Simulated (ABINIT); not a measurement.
# LiF (P6_3mc): G0W0 with ABINIT, start to end, part 3 of 3

How does a plane-wave GW calculation on LiF (P6_3mc) run from the first input to the gap?

ABINIT 10.8.3; LDA and many-body steps on it, plane waves. Known limits of the many-body steps: not at the basis limit; coarse k mesh.

So far. Step 3 (Bands along the symmetry lines): The gap is 7.629 eV, as in the run before at this level. Step 4 (Empty states on the mesh, 3×3×2 mesh, 30 bands): On this mesh the gap is 7.629 eV.

## (5) Screening, 3×3×2 mesh, 26 bands, screening to 87.1 eV

The RPA dielectric matrix is built and inverted for each q.

This step: RPA screening on LDA, plane waves, norm-conserving pseudopotentials.

run.abi reads:

```
acell 3*1.0 Angstrom
rprim 
  3.060939817494 -0.000000000024 0.000000000000
  -1.530469908727 2.650851641417 0.000000000000
  0.000000000000 0.000000000000 4.807324570000
ntypat 2
znucl 3 9
natom 4
typat 1 1 2 2
xred 
  0.333333333333 0.666666666667 0.381154260000
  0.666666666667 0.333333333333 0.881154260000
  0.333333333333 0.666666666667 0.993843740000
  0.666666666667 0.333333333333 0.493843740000
pp_dirpath "pseudos"
pseudos "Li.upf, F.upf"
ecut 36
ngkpt 3 3 2
nshiftk 1
shiftk 0 0 0
kptopt 1
chksymbreak 0
istwfk *1
occopt 1
irdwfk 1
optdriver 3
nband 26
ecuteps 3.2
inclvkb 2
awtr 1
symchi 1
indata_prefix "in"
outdata_prefix "out"
tmpdata_prefix "tmp"
```

Run with:

```
$ OMP_NUM_THREADS=1 mpirun -n 4 abinit run.abi > log
```

Numbers of over 12 decimals in the logs are rounded to 6 here.

The log of the run:

```text
.Version 10.8.3 of ABINIT. v10.8.2 released Aug 2026.

 Symmetries : space group P6_3 m c (#186); Bravais hP (primitive hexag.)
[... echo of the input left out ...]
== DATASET  1 ==================================================================
-   mpi_nproc: 4, omp_nthreads: 1 (-1 if OMP is not activated)

--- !DatasetInfo
iteration_state: {dtset: 1, }
dimensions: {natom: 4, nkpt: 6, mband: 26, nsppol: 1, nspinor: 1, nspden: 1, mpw: 2730, }
cutoff_energies: {ecut:  36.0, pawecutdg:  -1.0, }
electrons: {nelect:   2.00000000E+01, charge:   0.00000000E+00, occopt:   1.00000000E+00, tsmear:   1.00000000E-02, }

 SCREENING: Calculation of the susceptibility and dielectric matrices

 Based on a program developped by R.W. Godby, V. Olevano, G. Onida, and L. Reining.
 Incorporated in ABINIT by V. Olevano, G.-M. Rignanese, and M. Torrent.
.Using double precision arithmetic ; gwpc =  8

[... cell and pseudopotentials left out ...]
--------------------------------------------------------------------------------

 ==== K-mesh for the wavefunctions ====
 Number of points in the irreducible wedge :     6
[... list of points left out ...]
 Together with 12 symmetry operations and time-reversal symmetry
 yields    18 points in the full Brillouin Zone.

 ==== Q-mesh for the screening function ====
 Number of points in the irreducible wedge :     6
[... list of points left out ...]
 Together with 12 symmetry operations and time-reversal symmetry
 yields    18 points in the full Brillouin Zone.

 setmesh: FFT mesh size selected  =    18x   18x   32
          total number of points  =        10368

 vcoul_init : cutoff-mode = AUXILIARY_FUNCTION
 q-points for optical limit:   1
     1)      0.000010    0.000020    0.000030

- screening: taking advantage of time-reversal symmetry
- Maximum band index for partially occupied states nbvw = 10
- Remaining bands to be divided among processors   nbcw = 16
- Number of bands treated by each node ~4

 Number of electrons calculated from density =   20.0000; Expected =   20.0000
 average of density, n =  0.075978
 r_s =    1.4647
 omega_plasma =   26.5889 [eV]

 calculating chi0 at frequencies [eV] :
  1    0.000000E+00    0.000000E+00
  2    0.000000E+00    2.658891E+01

--------------------------------------------------------------------------------
  q-point number  1        q = ( 0.000000, 0.000000, 0.000000) [r.l.u.]
--------------------------------------------------------------------------------
[... chi0 elements left out ...]
 For q-point:  0.000010 0.000020 0.000030
  dielectric constant =   1.8291
  dielectric constant without local fields =   1.8797

  Average fulfillment of the sum rule on Im[epsilon] for q-point    1 :     22.99  [%]
[... wings left out ...]
  q-point number  2        q = ( 0.333333, 0.000000, 0.000000) [r.l.u.]
--------------------------------------------------------------------------------
[... chi0 elements left out ...]
  Average fulfillment of the sum rule on Im[epsilon] for q-point    2 :     30.23  [%]

 [... 4 further q-points ...]
```

It took 2.5 s on 4 MPI ranks of Arm Neoverse V1, shared host; peak memory 0.09 GiB.

Numbers from this step:

```yaml
eps_infinity_with_local_fields_on_this_mesh_along_the_program_s_q_direction: 1.829
the_same_without_local_fields: 1.880
plasma_frequency: 26.59 eV
plane_waves_in_the_screening_matrix: 73
```

Local fields lower ε∞ by 3 %. On a Γ-centred mesh this coarse the value itself is usually too large, while a short band sum pulls it down.

## (6) Self-energy, 3×3×2 mesh, 26 bands, screening to 87.1 eV

The self-energy is evaluated for the states that the input lists, and the levels follow from it, in one-shot runs by the linearised quasiparticle equation.

This step: G0W0 on LDA, plane waves, norm-conserving pseudopotentials.

run.abi, as its differences from that of step 5:

```diff
@@ -25,8 +25,15 @@
 irdwfk 1
-optdriver 3
+optdriver 4
 nband 26
+gwcalctyp 0
+ecutsigx 36
+symsigma 1
+nkptgw 1
+kptgw 
+  0.0000000000 0.0000000000 0.0000000000
+bdgw 
+  8 12
 ecuteps 3.2
-inclvkb 2
-awtr 1
-symchi 1
+irdscr 1
+ppmodel 1
 indata_prefix "in"
```

The log of the run:

```text
.Version 10.8.3 of ABINIT. v10.8.2 released Aug 2026.

 Symmetries : space group P6_3 m c (#186); Bravais hP (primitive hexag.)
[... echo of the input left out ...]
== DATASET  1 ==================================================================
-   mpi_nproc: 4, omp_nthreads: 1 (-1 if OMP is not activated)

--- !DatasetInfo
iteration_state: {dtset: 1, }
dimensions: {natom: 4, nkpt: 6, mband: 26, nsppol: 1, nspinor: 1, nspden: 1, mpw: 2730, }
cutoff_energies: {ecut:  36.0, pawecutdg:  -1.0, }
electrons: {nelect:   2.00000000E+01, charge:   0.00000000E+00, occopt:   1.00000000E+00, tsmear:   1.00000000E-02, }

 SIGMA: Calculation of the GW corrections

 Based on a program developped by R.W. Godby, V. Olevano, G. Onida, and L. Reining.
 Incorporated in ABINIT by V. Olevano, G.-M. Rignanese, and M. Torrent.
.Using double precision arithmetic ; gwpc =  8

[... cell and pseudopotentials left out ...]
--------------------------------------------------------------------------------

 ==== K-mesh for the wavefunctions ====
 Number of points in the irreducible wedge :     6
[... list of points left out ...]
 Together with 12 symmetry operations and time-reversal symmetry
 yields    18 points in the full Brillouin Zone.

 ==== Q-mesh for screening function ====
 Number of points in the irreducible wedge :     6
[... list of points left out ...]
 Together with 12 symmetry operations and time-reversal symmetry
 yields    18 points in the full Brillouin Zone.

 vcoul_init : cutoff-mode = AUXILIARY_FUNCTION
 q-points for optical limit:   1
     1)      0.000010    0.000020    0.000030
 setmesh: FFT mesh size selected  =    27x   27x   50
          total number of points  =        36450

 Number of electrons calculated from density =   20.0000; Expected =   20.0000
 average of density, n =  0.075978
 r_s =    1.4647
 omega_plasma =   26.5889 [eV]

 === KS Band Gaps ===
  >>>> For spin  1
   Minimum direct gap =   7.6288 [eV], located at k-point      :   0.0000  0.0000  0.0000
   Fundamental gap    =   7.6288 [eV], Top of valence bands at :   0.0000  0.0000  0.0000
                                       Bottom of conduction at :   0.0000  0.0000  0.0000
 SIGMA fundamental parameters:
 PLASMON POLE MODEL  1
 number of plane-waves for SigmaX                 2719
 number of plane-waves for SigmaC and W             73
 number of plane-waves for wavefunctions          2719
 number of bands                                    26
 number of independent spin polarizations            1
 number of spinorial components                      1
 number of k-points in IBZ                           6
 number of q-points in IBZ                           6
 number of symmetry operations                      12
 number of k-points in BZ                           18
 number of q-points in BZ                           18
 number of frequencies for dSigma/dE                 9
 frequency step for dSigma/dE [eV]                0.25
 number of omega for Sigma on real axis              0
 max omega for Sigma on real axis  [eV]           0.00
 zcut for avoiding poles [eV]                     0.10

 EPSILON^-1 parameters (SCR file):
 dimension of the eps^-1 matrix on file             73
 dimension of the eps^-1 matrix used                73
 number of plane-waves for wavefunctions          2719
 number of bands                                    26
 number of q-points in IBZ                           6
 number of frequencies                               2
 number of real frequencies                          1
 number of imag frequencies                          1

 matrix elements of self-energy operator (all in [eV])

 Perturbative Calculation

--- !SelfEnergy_ee
iteration_state: {dtset: 1, }
kpoint     : [   0.000,    0.000,    0.000, ]
spin       : 1
KS_gap     :    7.629
QP_gap     :   12.580
Delta_QP_KS:    4.951
data: !SigmaeeData |
     Band     E0 <VxcDFT>   SigX SigC(E0)      Z dSigC/dE  Sig(E)    E-E0       E
        8  -2.904 -22.386 -30.091   4.673   0.826  -0.211 -24.891  -2.505  -5.409
        9  -2.904 -22.386 -30.091   4.673   0.826  -0.211 -24.891  -2.505  -5.409
       10  -2.751 -22.530 -30.170   4.583   0.828  -0.208 -25.060  -2.530  -5.281
       11   4.878  -9.847  -4.920  -2.241   0.901  -0.110  -7.427   2.420   7.298
       12   9.090 -12.247  -6.707  -2.103   0.887  -0.128  -9.200   3.046  12.136

== END DATASET(S) ==============================================================
================================================================================

 -outvars: echo values of variables after computation  --------
           etotal      0.0000000000E+00
            nband          26
             nkpt           6
          spgroup         186
 [... the other variables as echoed above ...]

 Calculation completed.
```

Wall time 2.1 s (4 MPI ranks); peak memory 0.09 GiB; 7.9 s of CPU time.

Numbers from this step:

```
G0W0 gap on the points computed              : 12.58 eV
starting gap on the mesh                     : 7.629 eV
k of the valence top                         : 0, 0, 0
k of the conduction bottom                   : 0, 0, 0
Z at the valence top                         : 0.828
Z at the conduction bottom                   : 0.901
least direct G0W0 gap on the computed points : 12.58 eV
```

The gap on the mesh goes from 7.63 eV to 12.58 eV, a correction of +4.95 eV.

Limits: finite bands, cutoff and mesh; coarse k mesh. v1 is the top filled band, c1 the lowest empty one. The levels before and after the correction (eV, zero at the valence-band top of each column):

|  | conduction bottom | valence top |
| --- | --- | --- |
| Kohn-Sham | 7.63 | 0.00 |
| G0W0 | 12.58 | 0.00 |

|  | level | energy (eV) |
| --- | --- | --- |
| Kohn-Sham | Γ v3-v2 | -0.153 |
| Kohn-Sham | Γ v1 | 0.000 |
| Kohn-Sham | Γ c1 | 7.629 |
| Kohn-Sham | Γ c2 | 11.841 |
| G0W0 | Γ v3-v2 | -0.128 |
| G0W0 | Γ v1 | 0.000 |
| G0W0 | Γ c1 | 12.579 |
| G0W0 | Γ c2 | 17.417 |

## (7) Where the time went

Times are wall times on 4 MPI ranks of Arm Neoverse V1, shared host, good to a factor of about two.

| step | time | share | memory (GiB) |
| --- | --- | --- | --- |
| ground state | 7.6 s | 30 % | 0.28 |
| bands along the symmetry lines | 9.9 s | 39 % | 0.29 |
| empty states on the mesh | 3.5 s | 13 % | 0.24 |
| screening | 2.5 s | 10 % | 0.09 |
| self-energy | 2.1 s | 8 % | 0.09 |

## (8) Results

```json
{
 "LDA gap": "7.63 eV, direct",
 "G0W0 gap on the mesh": "12.58 eV",
 "GW settings": "3×3×2 mesh, 26 bands, screening to 87.1 eV, Godby-Needs plasmon pole",
 "known limits": "not at the basis limit; coarse k mesh"
}
```

G0W0 moves the gap on the mesh from 7.63 eV to 12.58 eV (+4.95 eV), with Z of 0.83 and 0.90 at the edges. Local fields lower the RPA ε∞ on this mesh from 1.88 to 1.83; a Γ-centred mesh this coarse tends to raise both, most where the direct gap is narrow, while a short band sum lowers them. Only 1 of the mesh's irreducible points was corrected, so a valley elsewhere could overtake. Bands and cutoff are finite, so the gap is not at the basis limit. The miss can reach some tenths of an eV and take either sign; the mesh is an error of its own. In the G0W0 run levels were corrected at 1 k point alone, so a gap called «on the mesh» is the least over those, and an edge elsewhere would be missed. The 3×3×2 mesh is coarse for this cell, which bears on the long-range parts of exchange and screening.

[Paths, hosts, dates, memory and timing lines, banners, echoed tables and standing remarks are left out of the program output.]

[Logs are printed without paths, hosts, clocks, repeated set-up lines and the standing remarks that a program may print on its own settings, such as how far it seeks lower states.]

[Runs of the session that timed out or met a known fault of the program may be left out.]

[Hosts, paths, dates, database ids (printed as entryN), source tags and the programs' standing remarks are cut or masked in the printed files.]

[G0W0 gaps are taken among the corrected bands and points alone; a level outside them can change the order at an edge.]

[Where the unnamed code stands beside ABINIT at settings called matched, ABINIT's density can come from a denser mesh and the files from another edition; pairs whose starting gaps differed by over 0.03 eV were left out, so agreement reads better than it is.]
